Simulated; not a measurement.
# The complex V_C-Ga_C in C (Fd-3m) at charge −2, part 2 of 2

One charge state (−2) of a complex in C (Fd-3m), run in a cell of 128 host atoms with 1 site emptied and Ga put on another atom's site.

Plane-wave PAW DFT, PBEsol; relaxation and single points of a defect supercell at fixed charge in a uniform background.

So far: The starting structure; Relaxation, PBEsol.

## Step 3: Levels and charges at this geometry

Level of this step: plane-wave PAW DFT, PBEsol; single point of a charged defect supercell on the structure relaxed with PBEsol; PAW set soft_1.

The relaxed structure is kept and the sampling changed to a 2×2×2 shifted mesh. This run also reports how far each state near the gap is spread, and the spin density at the nuclei.

The sampling is now a 2×2×2 shifted mesh.

qm2_M1.point/input.yaml

```yaml
crystal:
  checkpoint: "../qm2_M1.relax.run"
  host: checkpoint
total_charge: -2
basis:
  ecutwfc: 420
  xc_grid: 2
hamiltonian:
  xc: pbesol
  pseudopotentials: { kind: paw, paw: { folder: soft_1 }, xc_functional: pbe }
kpoints:
  mp_grid: { grid: [2, 2, 2], shift: [0.5, 0.5, 0.5] }
magnetization:
  spin_polarized: true
  initial_magnetization: 1
  spin_locking: { lock_magnetization: hard }
scf:
  occupations: { method: fermi_dirac, width: 0.01 }
  max_iter: 80
output:
  forces: true
  eigenvalues: true
  charged_corrections:
    epsilon: 5.87
    static_epsilon: 5.87
    defect_position: [0.40625, 0.53125, 0.53125]
  eigenstates: { localisation: true }
  populations: true
  efg: {}
checkpoint:
  read: "../qm2_M1.relax.run"
  write: "../qm2_M1.point.run"
  compress: false
  write_wavefunctions: false
  write_every: 100000
```

Run with:

```sh
$ dft run input.yaml --threads 4 --pin off --max-ram 15073MiB --backend cpu --events-out ev --progress --plain --runs-dir out
```

Numbers of over 12 decimals in the logs are rounded to 6 here.

Log:

```text
[...]
crystal.checkpoint: the structure is that of <dir>, a `relax` run, at its step 8: its result, under pbesol at a charge of -2 e; 127 atoms read, 0 with a starting moment; crystal.structure_sha256 for this input is
[...]
Crystal: 127 atoms, lattice volume = 718.100 Å³
Basis set: ecut = 420 eV, 14163 PW (Γ), exchange–correlation on 144×144×144 points (8 copies of the dense FFT grid, shifted against one another)
Bands: 387, of which v1, the nominal top of the filled ones, is band 260 counted from 1 (259 counted from 0)
Symmetry: 1 space group operations
[...]
k-points: 4 of 8 (time reversal used)
[...]
Stability of the state it starts from, as read at its close in the collinear treatment: not read negative (Ritz values of 1 − χ₀K, real part plus size of imaginary part, from 1.0 to 1.3, by its mixing steps under no symmetry); [...]
Starting moments: Σ|m| = 1 μB on 127 of 127 sites; this step starts from the density that it was given
[...]
iter 1 solved again at ethr=9.37e-5 eV; its pass at ethr=3.10e-3 eV (dr2=4.87e-1 eV) is discarded
[...]
SCF iter  10: F=-34785.743358 eV  HF=-34785.743358 eV  |F-HF|=3.76e-9  |Δ(HF+E_count)|=   3.53e-9  Δρ=5.61e-7 (↑2.35e-7 ↓5.61e-7)  dr2=4.75e-9  dr2_m=3.61e-10  M=1.000 μB ∫|m|=1.091 μB  ethr=5.56e-12  ⟨swp⟩=3.0  Hψ=6722  notcnv=0
SCF 1 converged in 10 iterations: F = -34785.743358 eV  dr2 = 4.75e-9
[...]
SCF converged after 10 iterations
[...]
Magnetization: 1.0000 μB (260.0000 up, 259.0000 down)
Absolute magnetization: 1.0984 μB (∫|ρ↑−ρ↓|, with the PAW one-centre terms)
[...]
Per-site moments (μB) at R_I (Å): [(0.000171353, 0.634638), (9.563802365792812e-5, 0.634589), (0.000327401, 0.634185), [... 124 left out ...]
Free energy (F): -34785.743358 eV
[...]
Internal energy: -34785.740401 eV  (E = F + TS)
E sigma→0 (E₀):  -34785.741880 eV
Entropy (-TS):   -0.002957 eV (-0.023 meV/atom)
Fermi energy:    15.642791 (↑ 16.754640, ↓ 15.614652) eV
[...]
--- Forces (eV/Å), atoms counted from 1 ---
  atom   1  C      0.03958893     0.04148148     0.04452810
  atom   2  C     -0.03768219    -0.03689653    -0.03855114
  [... 50 atoms left out ...]
  atom  53  C      0.03596393     0.10726990     0.10886587
  atom  54  Ga    -0.01095679     0.00448262    -0.00313585
  atom  55  C     -0.29293854    -0.09047299    -0.05373889
  [... 4 atoms left out ...]
  atom  60  C      0.17944795    -0.03779633    -0.06288184
  atom  61  C     -0.29370105    -0.05462789    -0.08957768
  [... 16 atoms left out ...]
  atom  78  C      0.29698681     0.05835856     0.08689810
  [... 5 atoms left out ...]
  atom  84  C      0.29669150     0.08708526     0.05450148
  atom  85  C     -0.03813085    -0.10329430    -0.10893238
  [... 4 atoms left out ...]
  atom  90  C     -0.18403436     0.06383816     0.03772422
  [... 1 atom left out ...]
  atom  92  C      0.04601094    -0.21407845     0.00720774
  [... 35 atoms left out ...]
  max |Σ_I F_I| component: 3.92e-7 eV/Å
--- PAW observables at the nuclei: V_zz in 10²¹ V/m², potentials from the cell's mean, atoms counted from 1 ---
  [... 104 lines on atoms farther from the defect left out ...]
  atom  53  C  V_zz =    -3.768412   η = 0.0549   by run symmetry: allowed
            electrostatic potential = -421.334389 V   contact ρ = 859.937237 e/Å³   contact ρ_s (e/Å³): all electrons +0.265767, valence +0.348340
  atom  54  Ga V_zz =    -1.000614   η = 0.6982   by run symmetry: allowed
[...]
atom  55  C  V_zz =    -3.571254   η = 0.0557   by run symmetry: allowed
[...]
atom  60  C  V_zz =    -0.682683   η = 0.6971   by run symmetry: allowed
[...]
atom  61  C  V_zz =    -3.572509   η = 0.0557   by run symmetry: allowed
[...]
atom  78  C  V_zz =    -3.570082   η = 0.0559   by run symmetry: allowed
[...]
atom  84  C  V_zz =    -3.569946   η = 0.0558   by run symmetry: allowed
[...]
atom  85  C  V_zz =    -3.768474   η = 0.0553   by run symmetry: allowed
[...]
atom  90  C  V_zz =    -0.682423   η = 0.6972   by run symmetry: allowed
[...]
atom  92  C  V_zz =    -0.784981   η = 0.5063   by run symmetry: allowed
[...]
--- Charged-cell corrections in eV (Makov–Payne, q = -2.000 e, ε = 5.870) ---
[...]
E_corr1          = +1.582420  (monopole, q²α_M/2εL)
[...]
--- Band table (eV; the first three rows and the last of 8) ---
[...]
[... further k-points left out ...]
--- Löwdin populations: 127 sites ---
  site symbol       q [e]    m [muB]
     0      C      3.9976     0.0003
     1      C      3.9973     0.0001
  [... 50 atoms left out ...]
    52      C      4.2396     0.1185
    53     Ga     12.4769    -0.0183
    54      C      4.2284     0.1493
  [... 4 atoms left out ...]
    59      C      3.9858    -0.0010
    60      C      4.2284     0.1491
  [... 16 atoms left out ...]
    77      C      4.2283     0.1496
  [... 5 atoms left out ...]
    83      C      4.2282     0.1497
    84      C      4.2396     0.1186
  [... 4 atoms left out ...]
    89      C      3.9859    -0.0010
  [... 1 atom left out ...]
    91      C      3.9852    -0.0005
  [... 35 atoms left out ...]
  spilling = 0.003280 (of n_electrons = 519.000000)
```

The job ended after 4.1 min (4 threads of Arm Neoverse V2, shared host; peak memory 5.7 GiB).

In the SCF lines HF is the Harris–Foulkes energy and dr2 the Hartree energy of the density residual, in eV; the loop may stop once dr2 is under the threshold and the program's other checks hold. Hψ counts applications of the Hamiltonian.

Under PBEsol at a 2×2×2 shifted mesh the largest force component on this structure is 0.30 eV/Å, so it isn't at rest in these settings.

From eigenstates.tsv, first k-point; energies on the run's zero. The participation number counts the atoms that a state is spread over, of 127; bands count from 0.

| spin | band | energy (eV) | occupation | participation | largest share on | share |
| --- | --- | --- | --- | --- | --- | --- |
| down | 253 | 12.570 | 1.00 | 113.1 | C55 | 0.02 |
| down | 254 | 12.996 | 1.00 | 116.9 | C55 | 0.01 |
| down | 255 | 13.179 | 1.00 | 123.7 | C63 | 0.01 |
| down | 256 | 13.716 | 1.00 | 15.5 | C53 | 0.15 |
| down | 257 | 13.895 | 1.00 | 15.4 | C55 | 0.11 |
| down | 258 | 15.604 | 0.74 | 10.9 | C53 | 0.19 |
| down | 259 | 15.952 | 0.00 | 10.9 | C78 | 0.15 |
| down | 260 | 18.022 | 0.00 | 114.0 | C13 | 0.01 |
| down | 261 | 18.061 | 0.00 | 114.6 | C39 | 0.01 |
| down | 262 | 18.078 | 0.00 | 115.5 | C43 | 0.02 |
| down | 263 | 18.082 | 0.00 | 112.5 | C43 | 0.01 |
| up | 254 | 12.972 | 1.00 | 115.2 | C55 | 0.01 |
| up | 255 | 13.169 | 1.00 | 123.5 | C53 | 0.01 |
| up | 256 | 13.554 | 1.00 | 16.5 | C53 | 0.14 |
| up | 257 | 13.691 | 1.00 | 16.4 | C55 | 0.11 |
| up | 258 | 15.358 | 1.00 | 11.0 | C53 | 0.19 |
| up | 259 | 15.661 | 1.00 | 11.2 | C78 | 0.14 |
| up | 260 | 18.017 | 0.00 | 114.1 | C13 | 0.01 |
| up | 261 | 18.056 | 0.00 | 114.8 | C39 | 0.01 |
| up | 262 | 18.072 | 0.00 | 115.9 | C43 | 0.02 |
| up | 263 | 18.076 | 0.00 | 112.8 | C43 | 0.01 |
| up | 264 | 18.095 | 0.00 | 112.5 | C33 | 0.01 |

Löwdin populations of the atoms near the centre, and their excess over far atoms of the same element, which can also hold differences between inequivalent host sites (the log counts sites from 0):

| atom | distance from the centre (Å) | electrons | excess |
| --- | --- | --- | --- |
| Ga54 | 0.01 | 12.477 | - |
| C85 | 2.01 | 4.240 | 0.242 |
| C84 | 2.02 | 4.228 | 0.230 |
| C78 | 2.02 | 4.228 | 0.231 |
| C61 | 2.02 | 4.228 | 0.231 |
| C53 | 2.03 | 4.240 | 0.242 |
| C55 | 2.03 | 4.228 | 0.231 |
| C90 | 2.65 | 3.986 | -0.012 |

The largest moments in the atoms' spheres: C84 0.07, C78 0.07, C55 0.07, C61 0.07, C85 0.05, C53 0.05 μB.

Isotropic hyperfine couplings from the contact spin densities (Fermi contact term with core polarisation, no dipolar part), the largest:

| atom | isotope | distance from the centre (Å) | contact spin density (e/Å³) | A (MHz) |
| --- | --- | --- | --- | --- |
| Ga54 | 69Ga | 0.01 | -1.07 | -169.9 |
| C78 | 13C | 2.02 | 0.294 | 49.0 |
| C84 | 13C | 2.02 | 0.294 | 49.0 |
| C55 | 13C | 2.03 | 0.293 | 48.8 |
| C61 | 13C | 2.02 | 0.293 | 48.8 |
| C85 | 13C | 2.01 | 0.266 | 44.3 |
| C53 | 13C | 2.03 | 0.266 | 44.3 |
| C21 | 13C | 4.43 | 0.0398 | 6.6 |
| C117 | 13C | 4.41 | 0.0398 | 6.6 |
| C82 | 13C | 4.07 | 0.0330 | 5.5 |

From the caveats of place-levels on the PBEsol run of this state at a 2×2×2 shifted mesh, each cut to its opening words:

- charge −2 (1 μB): it parts from the run at its places by a charge that spreads by about 1.5 Å along one vector (1.4 Å or more is wide), by its potential at epsilon 5.87, taken [...]
- charge −2 (1 μB): its moments are held at its close (magnetization.spin_locking), by a field of 0.023 eV a Bohr magneton, and its energy and levels are of the state that this [...]

## Step 4: Results

| Quantity | Value |
| --- | --- |
| charge | −2 |
| total moment | 1.00 μB, locked in the input |
| energy gained in the first finished relaxation of this state as set up | 16.06 eV, from the randomly displaced start |
| largest displacement from the ideal sites | 0.76 Å |
| atoms nearest to the centre | Ga 0.01, C 2.01, C 2.02, C 2.02, C 2.02, C 2.03, C 2.03 Å |
| correction by place-levels, image charge and alignment (PBEsol) | 1.40 eV |
| states at the filling edge | filled in part |

What this shows: At charge −2 the cell relaxes by 16.06 eV from its start (a figure that depends in part on that start) in its first finished relaxation; after the last one (PBEsol) atoms stand up to 0.76 Å from the ideal sites. place-levels (PBEsol) holds charge −2 at 1 μB, and puts (−1/−2) at 2.92 eV above the valence top, with a gap of 4.02 eV. The energy fell by 16.057 eV from the randomly displaced start; against the sites as typed, Ga54 ends farthest off, by 0.76 Å, once the mean shift is taken out. Against a neutral run at the same places, place-levels reads the difference in charge as wide (1.49 Å where it is widest against the cell, wide from 1.42 Å); the carrier so read can be that of either run. Under PBEsol at a 2×2×2 shifted mesh, some levels at the filling edge are filled in part, under a smearing of 0.01 eV. Limits: PBEsol makes the gap too small and tends to spread out bound carriers; force components of up to 0.30 eV/Å remain in a run at the final settings.

[Logs are printed without paths, hosts, clocks, repeated set-up lines and the standing remarks that a program may print on its own settings, such as how far it seeks lower states.]

[Hosts, paths, dates, database ids (printed as entryN), source tags and the programs' standing remarks are cut or masked in the printed files.]

[A defect's name tells the site on which it was built; relaxed atoms can leave that site.]

[For some hosts the program warned that the k-mesh of the response run may be too coarse for force constants and the static dielectric constant; such warnings are not shown here.]
